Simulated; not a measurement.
## TlCo2Se2: parallel and opposed starts

Aim: find out whether TlCo2Se2 carries moments, and which collinear order costs least.

Main program and level: unnamed code; PBEsol with U = 3.5 eV on Co d; plane-wave spin-polarised DFT, collinear, PAW, self-consistent single point; PAW set soft_1.

In doubt: warnings of the run leave room for a lower electronic state (step 3), so energies may not be the lowest and differences between runs may mislead.

**1. The starting structure**

Symmetry: I4/mmm, No. 139, tetragonal system. Conventional cell: a = 3.831 Å, b = 3.831 Å, c = 13.440 Å, α = 90.00°, β = 90.00°, γ = 90.00°. Nearest to Tl lie 8 Se at 3.35 Å. Nearest to Co lie 4 Se at 2.37 Å. Nearest to Se lie 4 Co at 2.37 Å and 4 Tl at 3.35 Å. Farther neighbours and most contacts between anions are not listed.

**2. Run 1 (ferro ++)**

A self-consistent run from these starting moments shows which magnetic state they lead to.

All moments start parallel, the simplest order.

File input.yaml:

```yaml
crystal:
  lattice:
    - [-1.9157, 1.9157, 6.72005]
    - [1.9157, -1.9157, 6.72005]
    - [1.9157, 1.9157, -6.72005]
  atoms:
    - { symbol: Tl, position: [0.0, 0.0, 0.0] }
    - { symbol: Co, position: [0.75, 0.25, 0.5], spin: 3.0 }
    - { symbol: Co, position: [0.25, 0.75, 0.5], spin: 3.0 }
    - { symbol: Se, position: [0.3537, 0.3537, 0.0] }
    - { symbol: Se, position: [0.6463, 0.6463, 0.0] }
magnetization:
  spin_polarized: true
kpoints:
  mp_grid: { grid: [10, 10, 10] }
hamiltonian:
  xc: pbesol
  hubbard:
    sites: [{ species: Co, l: d, u_eff: 3.5 }]
    projectors: ortho-atomic
  pseudopotentials: { kind: paw, paw: { folder: soft_1 }, xc_functional: pbe }
scf:
  occupations: { method: fermi_dirac, width: 0.05 }
checkpoint:
  write: ground.run
  compress: false
  write_wavefunctions: false
  write_every: 100000
```

On the command line:

```sh
dft run input.yaml --threads 4 --pin off --max-ram 8192MiB --backend cpu --events-out ev --progress --plain --runs-dir out
```

Numbers of over 12 decimals in the logs are rounded to 6 here.

Log:

```text
basis.fft_grid_basis auto: the FFT boxes are laid along the combinations [[1, 0, 1], [0, 1, 1], [0, 0, 1]] of the cell's own vectors, 3.831, 3.831 and 7.246 Å long. The dense box has 27×27×50 points. Along the cell's own vectors, as sized, it would have 50×50×50, 3.43 times as many. Of the 16 symmetry operations that the crystal satisfies within crystal.symmetry.tolerance (time reversal apart; of a slab, those that k [...]
Engine: dft, aarch64-unknown-linux-gnu
Pseudopotentials: kind: paw
Pseudopotential: Tl, paw, valence charge 13, recommended cutoff 420 eV (normal), soft_1/Tl.paw
Pseudopotential: Co, paw, valence charge 17, recommended cutoff 420 eV (normal), soft_1/Co.paw
Pseudopotential: Se, paw, valence charge 16, recommended cutoff 420 eV (normal), soft_1/Se.paw
Functional definition: PBEsol
  exchange = pbesol_x
  correlation = pbesol_c
Crystal: 5 atoms, lattice volume = 98.648 Å³
Basis set: ecut = 420 eV, 1931 PW (Γ), FFT grids on a1+a3, a2+a3, a3
Bands: 51, of which v1, the nominal top of the filled ones, is band 40 counted from 1 (39 counted from 0)
Symmetry: 16 space group operations
Space group: I4/mmm (ITA 139), of the structure as read, at distance tolerance 4.6e-5 Å
Magnetic group: BNS 139.531 (UNI 1191), of the structure as read, at distance tolerance 4.6e-5 Å
k-points: 102 of 1000
Non-local potential: Tl, projectors of the file, l = 0: 2, l = 1: 2, l = 2: 2, l = 3: 1
Non-local potential: Co, projectors of the file, l = 0: 3, l = 1: 2, l = 2: 3, l = 3: 1
Non-local potential: Se, projectors of the file, l = 0: 2, l = 1: 2, l = 2: 3, l = 3: 1
PAW form: soft (Blöchl's): semilocal exchange-correlation on the pseudo side does not see the compensation charge
PAW frozen core: Tl, regenerated for the run's functional, and the local potential with it (the file was generated under x = pbe(κ = 0.804, μ = 0.219515), c = pbe(β = 0.066725))
PAW frozen core: Co, regenerated for the run's functional, and the local potential with it (the file was generated under x = pbe(κ = 0.804, μ = 0.219515), c = pbe(β = 0.066725))
PAW frozen core: Se, regenerated for the run's functional, and the local potential with it (the file was generated under x = pbe(κ = 0.804, μ = 0.219515), c = pbe(β = 0.066725))
PAW one-centre angular grid: Tl, 590 points (default); XC on 64 Gauss nodes
PAW one-centre angular grid: Co, 590 points (default); XC on 64 Gauss nodes
PAW one-centre angular grid: Se, 590 points (default); XC on 64 Gauss nodes
Initial density: superposition of atomic densities (chi_scale 0.1, normalization cell, long waves kept (reshape's long-wave potential 0.16 eV rms))
Starting moments: Σ|m| = 6 μB on 2 of 5 sites
Initial wavefunctions: pseudopotential atomic-orbital guess
Functional: x = pbesol(κ = 0.804, μ = 0.123457), c = pbesol(β = 0.046)
SCF iter   1: F=—  HF=-32330.475292 eV  |F-HF|=—  |Δ(HF+E_count)|=         —  Δρ=1.88e-1 (↑3.00e-2 ↓1.88e-1)  dr2=3.61e1  dr2_m=8.34e0  M=2.670 μB ∫|m|=2.794 μB  β_m=0.30  ethr=3.10e-3  ⟨swp⟩=7.0  Hψ=37766  notcnv=0  defer=14
preconditioner: auto → Kerker (q_TF=auto, 2.629 Å⁻¹)  [metal: Δε(μ)=0.007 eV  Ē_g=11.666 eV  σ=0.050 eV  W_gap=0.03  n_scr=32 (ndim 8)  ℏωp=24.5 eV  f_vac=0.000  D(μ)=2.58/eV (n_scr^D=20)]
spin=Collinear: Kerker preconditioning applied to the charge; magnetization (m = ρ↑ − ρ↓) channel mixes plain (no charge-response kernel on spin).
SCF iter   2: F=—  HF=-32328.697541 eV  |F-HF|=—  |Δ(HF+E_count)|=    1.78e0  Δρ=3.67e-2 (↑3.67e-2 ↓1.97e-2)  dr2=1.48e0  dr2_m=2.91e-1  M=4.354 μB ∫|m|=4.460 μB  β_m=0.30  ethr=3.10e-3  ⟨swp⟩=3.3  Hψ=23372  notcnv=0  defer=746
SCF iter   3: F=—  HF=-32328.406624 eV  |F-HF|=—  |Δ(HF+E_count)|=   2.91e-1  Δρ=4.21e-2 (↑1.89e-2 ↓4.21e-2)  dr2=2.11e0  dr2_m=6.90e-1  M=3.874 μB ∫|m|=3.988 μB  β_m=0.30  ethr=1.87e-3  ⟨swp⟩=2.7  Hψ=18658  notcnv=0  defer=653
SCF iter   4: F=—  HF=-32328.123456 eV  |F-HF|=—  |Δ(HF+E_count)|=   2.83e-1  Δρ=1.75e-2 (↑1.35e-2 ↓1.75e-2)  dr2=6.65e-1  dr2_m=3.13e-2  M=4.615 μB ∫|m|=4.729 μB  β_m=1.00  ethr=1.87e-3  ⟨swp⟩=3.0  Hψ=17775  notcnv=0  defer=655
SCF iter   5: F=—  HF=-32328.224701 eV  |F-HF|=—  |Δ(HF+E_count)|=   1.01e-1  Δρ=7.95e-3 (↑7.95e-3 ↓5.38e-3)  dr2=6.12e-2  dr2_m=1.85e-2  M=4.487 μB ∫|m|=4.642 μB  β_m=0.30  ethr=8.42e-4  ⟨swp⟩=2.4  Hψ=13950  notcnv=0  defer=585
SCF iter   6: F=—  HF=-32328.319798 eV  |F-HF|=—  |Δ(HF+E_count)|=   9.51e-2  Δρ=7.60e-3 (↑3.30e-3 ↓7.60e-3)  dr2=1.21e-2  dr2_m=2.52e-2  M=4.423 μB ∫|m|=4.578 μB  β_m=0.30  ethr=7.75e-5  ⟨swp⟩=2.7  Hψ=18585  notcnv=0  defer=585
SCF iter   7: F=—  HF=-32328.411426 eV  |F-HF|=—  |Δ(HF+E_count)|=   9.16e-2  Δρ=6.88e-3 (↑3.47e-3 ↓6.88e-3)  dr2=6.83e-3  dr2_m=2.17e-2  M=4.404 μB ∫|m|=4.560 μB  β_m=0.30  ethr=1.54e-5  ⟨swp⟩=2.1  Hψ=19043  notcnv=0  defer=626
SCF iter   8: F=—  HF=-32328.499946 eV  |F-HF|=—  |Δ(HF+E_count)|=   8.85e-2  Δρ=6.63e-3 (↑3.63e-3 ↓6.63e-3)  dr2=4.63e-3  dr2_m=2.22e-2  M=4.371 μB ∫|m|=4.526 μB  β_m=0.30  ethr=8.64e-6  ⟨swp⟩=2.1  Hψ=18558  notcnv=0  defer=626
SCF iter   9: F=—  HF=-32328.574307 eV  |F-HF|=—  |Δ(HF+E_count)|=   7.44e-2  Δρ=6.03e-3 (↑2.91e-3 ↓6.03e-3)  dr2=4.41e-3  dr2_m=1.79e-2  M=4.351 μB ∫|m|=4.504 μB  β_m=0.30  ethr=5.86e-6  ⟨swp⟩=2.1  Hψ=19200  notcnv=0  defer=629
SCF iter  10: F=—  HF=-32328.632197 eV  |F-HF|=—  |Δ(HF+E_count)|=   5.79e-2  Δρ=4.77e-3 (↑2.38e-3 ↓4.77e-3)  dr2=3.01e-3  dr2_m=1.10e-2  M=4.363 μB ∫|m|=4.513 μB  β_m=1.00  ethr=5.58e-6  ⟨swp⟩=1.6  Hψ=11816  notcnv=0  defer=634
[...]
spin-set hold released at iteration 16 (site moments' squared step at or under half its running peak, from the soft ceiling on): the magnetisation degrees of freedom join the quasi-Newton model from the next iteration; the mixer history was flushed
[...]
SCF iter  24: F=—  HF=-32328.789170 eV  |F-HF|=—  |Δ(HF+E_count)|=   1.10e-7  Δρ=3.18e-5 (↑8.90e-6 ↓3.18e-5)  dr2=1.67e-6  dr2_m=1.52e-7  M=4.463 μB ∫|m|=4.589 μB  β_m=0.90  ethr=3.94e-9  ⟨swp⟩=2.0  Hψ=15199  notcnv=0  defer=731
SCF iter  25: F=-32328.789170 eV  HF=-32328.789170 eV  |F-HF|=2.79e-9  |Δ(HF+E_count)|=   9.95e-8  Δρ=2.48e-6 (↑1.91e-6 ↓2.48e-6)  dr2=2.18e-8  dr2_m=1.54e-9  M=4.464 μB ∫|m|=4.589 μB  ethr=1.27e-10  ⟨swp⟩=2.0  Hψ=28837  notcnv=0
SCF 1 converged in 25 iterations: F = -32328.789170 eV  dr2 = 2.18e-8
  greatest PAW one-centre occupation: 1.003 electrons in one spin orbital (limit 2), on the Co atom at site 2 (counted from 0), in its partial waves of l = 1
Symmetry: 4 space group operations
k-points: 282 of 1000
Initial density: read from a saved state, or passed on in memory by an earlier SCF of this step, an earlier step, the calling program or the single point that the run made first
Starting moments: Σ|m| = 6 μB on 2 of 5 sites; this step starts from the density that it was given
Initial wavefunctions: those read from a saved state, or passed on in memory by an earlier step or the calling program
iter 1 solved again at ethr=2.77e-11 eV; its pass at ethr=1.27e-6 eV (dr2=2.19e-8 eV) is discarded
SCF iter   1: F=—  HF=-32328.789170 eV  |F-HF|=—  |Δ(HF+E_count)|=         —  Δρ=2.49e-6 (↑1.91e-6 ↓2.49e-6)  dr2=2.19e-8  dr2_m=1.55e-9  M=4.464 μB ∫|m|=4.589 μB  ethr=2.77e-11  ⟨swp⟩=1.0  Hψ=128811  notcnv=0
preconditioner: auto → Kerker (q_TF=auto, 2.629 Å⁻¹)  [metal: Δε(μ)=0.005 eV  Ē_g=11.117 eV  σ=0.050 eV  W_gap=0.02  n_scr=32 (ndim 8)  ℏωp=24.5 eV  f_vac=0.000  D(μ)=2.56/eV (n_scr^D=20)]
spin=Collinear: Kerker preconditioning applied to the charge; magnetization (m = ρ↑ − ρ↓) channel mixes plain (no charge-response kernel on spin).
SCF iter   2: F=-32328.789170 eV  HF=-32328.789170 eV  |F-HF|=7.21e-9  |Δ(HF+E_count)|=   3.47e-9  Δρ=1.37e-6 (↑1.37e-6 ↓1.16e-6)  dr2=7.58e-9  dr2_m=2.66e-11  M=4.464 μB ∫|m|=4.589 μB  ethr=2.77e-11  ⟨swp⟩=1.3  Hψ=90694  notcnv=0
SCF 2 converged in 2 iterations: F = -32328.789170 eV  dr2 = 7.58e-9
k-points: 171 of 1000 (time reversal used)
iter 1 solved again at ethr=2.77e-11 eV; its pass at ethr=1.27e-6 eV (dr2=2.19e-8 eV) is discarded
SCF iter   1: F=—  HF=-32328.789170 eV  |F-HF|=—  |Δ(HF+E_count)|=         —  Δρ=2.49e-6 (↑1.91e-6 ↓2.49e-6)  dr2=2.19e-8  dr2_m=1.55e-9  M=4.464 μB ∫|m|=4.589 μB  ethr=2.77e-11  ⟨swp⟩=1.0  Hψ=77970  notcnv=0
spin=Collinear: Kerker preconditioning applied to the charge; magnetization (m = ρ↑ − ρ↓) channel mixes plain (no charge-response kernel on spin).
SCF iter   2: F=—  HF=-32328.789170 eV  |F-HF|=—  |Δ(HF+E_count)|=   3.14e-7  Δρ=1.62e-5 (↑8.78e-6 ↓1.62e-5)  dr2=7.33e-7  dr2_m=4.30e-8  M=4.464 μB ∫|m|=4.589 μB  ethr=1.27e-6  ⟨swp⟩=1.0  Hψ=47524  notcnv=0
SCF iter   3: F=—  HF=-32328.789170 eV  |F-HF|=—  |Δ(HF+E_count)|=   2.59e-7  Δρ=8.48e-6 (↑2.57e-6 ↓8.48e-6)  dr2=1.31e-7  dr2_m=8.77e-9  M=4.464 μB ∫|m|=4.589 μB  ethr=1.23e-9  ⟨swp⟩=1.0  Hψ=36257  notcnv=0
SCF iter   4: F=-32328.789170 eV  HF=-32328.789170 eV  |F-HF|=1.30e-8  |Δ(HF+E_count)|=   5.79e-8  Δρ=2.99e-6 (↑1.08e-6 ↓2.99e-6)  dr2=1.41e-8  dr2_m=9.07e-10  M=4.464 μB ∫|m|=4.589 μB  ethr=1.27e-10  ⟨swp⟩=1.0  Hψ=36255  notcnv=0
an SCF along what the orbitals of the run's state read of its open shells (or to have them read: on a GPU, or by another smearing), with 12 of the crystal's symmetry operations given up (171 k-points in place of 102), reached no lower state that the run goes on to. This is no proof of a minimum
SCF converged after 25 iterations
Magnetization: 4.4636 μB (41.7318 up, 37.2682 down)
Absolute magnetization: 4.5836 μB (∫|ρ↑−ρ↓|, with the PAW one-centre terms)
Spin contamination: 0.1269 ħ² per cell (⟨S²⟩ above its minimum at these occupations)
Per-site moments (μB) at R_I (Å): [(0.027951, 1.380865), (2.008089, 0.977234), (2.008089, 0.977234), (0.083412, 0.977234), (0.083412, 0.977234)]
Free energy (F): -32328.789170 eV
Harris-Foulkes:  -32328.789170 eV  (|F-HF|=2.79e-9)
Internal energy: -32328.769098 eV  (E = F + TS)
E sigma→0 (E₀):  -32328.779134 eV
Entropy (-TS):   -0.020072 eV (-4.014 meV/atom)
Fermi energy:    11.184768 eV
--- Per-component energies (eV) ---
  E_band       = -1415.466495
  E_kinetic    = 1074.705368
  E_local      = -15126.163779  (includes V_loc(G=0)·N_el)
  E_nonlocal   = 499.154985
  E_hartree    = 7220.680075
  E_xc         = -536.841593
  E_vxc        = -540.492507  (∫ρ·V_xc dr)
  E_hubbard    = 3.152746  (on-site DFT+U / exact-exchange correction)
  E_vhub       = -20.917147  (the Hubbard potential's part of the band-sum identity)
  E_paw        = -17298.213221  (= ΣΔE_a)
  E_vpaw       = -1743.109511  (= ΣTr[D̂ρ^β])
  E_aug_tail   = -0.000698  (compensation charges beyond the density's cutoff)
  E_ewald      = -8167.675058
  E_core_change = 2.432076  (= ΣΔE_core)
  E_smearing   = -0.020072  (= −TS)
  E_closure    = -0.000000  (closes the sum)
  Σ components = -32328.789170   (vs F -32328.789170, Δ=0.00e0)
Occupation matrices written to <dir>
```

It took 3.2 min on 4 threads of Arm Neoverse V2, shared host; peak memory 4.8 GiB; 13 min of CPU time.

Reading the cycles: dr2 is the Hartree energy of the density residual (eV), the measure of convergence; HF is the Harris–Foulkes estimate of the energy, which meets the free energy F at convergence.

Site moment by atom:

```csv
atom,site moment (μB)
Tl1,0.03
Co2,2.01
Co3,2.01
Se4,0.08
Se5,0.08
```

The run ends ferromagnetic, with moments up to 2.01 μB.

**3. Order 2, typed as antiferro +−**

Now an order with opposed moments, at the same cutoff and smearing.

The shells start from the occupation matrices of the lowest run so far, in the hope that the orders share one orbital state.

File input.yaml:

```yaml
crystal:
  lattice:
    - [-1.9157, 1.9157, 6.72005]
    - [1.9157, -1.9157, 6.72005]
    - [1.9157, 1.9157, -6.72005]
  atoms:
    - { symbol: Tl, position: [0.0, 0.0, 0.0] }
    - { symbol: Co, position: [0.75, 0.25, 0.5], spin: 3.0 }
    - { symbol: Co, position: [0.25, 0.75, 0.5], spin: -3.0 }
    - { symbol: Se, position: [0.3537, 0.3537, 0.0] }
    - { symbol: Se, position: [0.6463, 0.6463, 0.0] }
magnetization:
  spin_polarized: true
kpoints:
  mp_grid: { grid: [10, 10, 10] }
hamiltonian:
  xc: pbesol
  hubbard:
    occupation_matrices:
      a1_more:
        matrix:
          - [0.9859, 0.0, 0.0, 0.0, 0.0]
          - [0.0, 0.9737, 0.0, 0.0, 0.0]
          - [0.0, 0.0, 0.9737, 0.0, 0.0]
          - [0.0, 0.0, 0.0, 0.9729, 0.0]
          - [0.0, 0.0, 0.0, 0.0, 0.9836]
      a1_less:
        matrix:
          - [0.9307, 0.0, 0.0, 0.0, 0.0]
          - [0.0, 0.2653, 0.0, 0.0, 0.0]
          - [0.0, 0.0, 0.2653, 0.0, 0.0]
          - [0.0, 0.0, 0.0, 0.9006, 0.0]
          - [0.0, 0.0, 0.0, 0.0, 0.5261]
      a2_more:
        matrix:
          - [0.9859, 0.0, 0.0, 0.0, 0.0]
          - [0.0, 0.9737, 0.0, 0.0, 0.0]
          - [0.0, 0.0, 0.9737, 0.0, 0.0]
          - [0.0, 0.0, 0.0, 0.9729, 0.0]
          - [0.0, 0.0, 0.0, 0.0, 0.9836]
      a2_less:
        matrix:
          - [0.9307, 0.0, 0.0, 0.0, 0.0]
          - [0.0, 0.2653, 0.0, 0.0, 0.0]
          - [0.0, 0.0, 0.2653, 0.0, 0.0]
          - [0.0, 0.0, 0.0, 0.9006, 0.0]
          - [0.0, 0.0, 0.0, 0.0, 0.5261]
    sites:
      - { site: 1, l: d, u_eff: 3.5, starting_ns: [{ spin: up, occupation_matrix: a1_more }, { spin: down, occupation_matrix: a1_less }] }
      - { site: 2, l: d, u_eff: 3.5, starting_ns: [{ spin: up, occupation_matrix: a2_less }, { spin: down, occupation_matrix: a2_more }] }
    projectors: ortho-atomic
  pseudopotentials: { kind: paw, paw: { folder: soft_1 }, xc_functional: pbe }
scf:
  occupations: { method: fermi_dirac, width: 0.05 }
  lower_state_search: "off"
checkpoint:
  write: ground.run
  compress: false
  write_wavefunctions: false
  write_every: 100000
```

Log:

```text
[...]
Crystal: 5 atoms, lattice volume = 98.648 Å³
Basis set: ecut = 420 eV, 1931 PW (Γ), FFT grids on a1+a3, a2+a3, a3
Bands: 51, of which v1, the nominal top of the filled ones, is band 40 counted from 1 (39 counted from 0)
Symmetry: 8 space group operations
[...]
k-points: 102 of 1000 (time reversal used)
[...]
Starting moments: Σ|m| = 6 μB on 2 of 5 sites
Starting magnetic order: antiferromagnet; an inversion exchanges its spin sublattices: spin-degenerate at every k-point
[...]
SCF iter   1: F=—  HF=-32331.699033 eV  |F-HF|=—  |Δ(HF+E_count)|=         —  Δρ=1.42e-1 (↑1.42e-1 ↓1.42e-1)  dr2=3.94e1  dr2_m=9.41e0  M=0.000 μB ∫|m|=2.508 μB  β_m=0.30  ethr=3.10e-3  ⟨swp⟩=6.0  Hψ=36917  notcnv=0  defer=32
[...]
SCF iter  11: F=—  HF=-32328.494869 eV  |F-HF|=—  |Δ(HF+E_count)|=   1.37e-2  Δρ=2.61e-3 (↑2.61e-3 ↓2.53e-3)  dr2=8.81e-3  dr2_m=3.85e-3  M=0.012 μB ∫|m|=3.961 μB  β_m=0.30  ethr=8.15e-6  ⟨swp⟩=1.6  Hψ=11418  notcnv=0  defer=578
[...]
spin-set hold released at iteration 11 (site moments contracting): the magnetisation degrees of freedom join the quasi-Newton model from the next iteration; the mixer history was flushed
SCF iter  12: F=—  HF=-32328.506613 eV  |F-HF|=—  |Δ(HF+E_count)|=   1.17e-2  Δρ=2.68e-3 (↑2.61e-3 ↓2.68e-3)  dr2=1.27e-3  dr2_m=5.54e-3  M=0.006 μB ∫|m|=3.934 μB  β_m=0.65  ethr=8.15e-6  ⟨swp⟩=1.9  Hψ=10926  notcnv=0  defer=578
[...]
SCF iter  38: F=-32328.645648 eV  HF=-32328.645648 eV  |F-HF|=5.36e-8  |Δ(HF+E_count)|=   8.46e-8  Δρ=6.94e-6 (↑6.94e-6 ↓2.92e-6)  dr2=6.49e-8  dr2_m=8.63e-9  M=0.001 μB ∫|m|=4.048 μB  ethr=9.71e-11  ⟨swp⟩=1.1  Hψ=29260  notcnv=0
The SCF converged. Along the directions that its mixing steps explored, a Ritz value of the dielectric operator 1 − χ₀K read negative at each of the last 4 readings (its real part and the size of its imaginary part sum to between -0.14 and -0.12).
SCF 1 converged in 38 iterations: F = -32328.645648 eV  dr2 = 6.49e-8
[...]
No search for a lower state was made along the close's negative reading: the deck asks for none (scf.lower_state_search: off) (following: asked_to_warn; scf.lower_state_search in the input reference).
SCF converged after 38 iterations
Magnetization: 0.0007 μB (39.5003 up, 39.4997 down)
Absolute magnetization: 4.0484 μB (∫|ρ↑−ρ↓|, with the PAW one-centre terms)
[...]
Per-site moments (μB) at R_I (Å): [(2.579346867971172e-5, 1.380865), (1.859229, 0.977234), (-1.858814, 0.977234), (4.0667278099507224e-5, 0.977234), (4.0667278099235015e-5, 0.977234)]
Free energy (F): -32328.645648 eV
[...]
Internal energy: -32328.621578 eV  (E = F + TS)
E sigma→0 (E₀):  -32328.633613 eV
Entropy (-TS):   -0.024071 eV (-4.814 meV/atom)
Fermi energy:    11.451205 eV
[...]
--- Specified on-site occupations, and those of the state reported ---
  electrons in the specified blocks: 15.5556 specified, 15.6016 found
  site 1 (l=d) ↓: largest change of an orbital's occupation 0.4161; electrons 2.8880 specified, 2.9430 found; spectral distance 0.1997
  site 2 (l=d) ↑: largest change of an orbital's occupation 0.4161; electrons 2.8880 specified, 2.9434 found; spectral distance 0.2001
[...]
Occupation matrices written to <dir>
```

Elapsed: 85 s, on 4 threads; peak memory 1.1 GiB; 5.5 min of CPU time.

Site moment by atom:

```csv
atom,site moment (μB)
Tl1,0.00
Co2,1.86
Co3,-1.86
Se4,0.00
Se5,0.00
```

The program warns that the typed orbital occupations were not kept in this run.

The run ends antiferromagnetic, with moments up to 1.86 μB, 28.7 meV an atom above the first run in free energy.

[end of part 1 of 2]

[Logs and program files are shortened in this print: banners, set-up blocks, solver, clock and traceback lines can be left out without a mark of their own.]

[Logs are printed without paths, hosts, clocks, repeated set-up lines and the standing remarks that a program may print on its own settings, such as how far it seeks lower states.]

[Hosts, paths, dates, database ids (printed as entryN), source tags and the programs' standing remarks are cut or masked in the printed files.]

[Where a cell is said to come from a database of computed structures, the database is the Materials Project.]
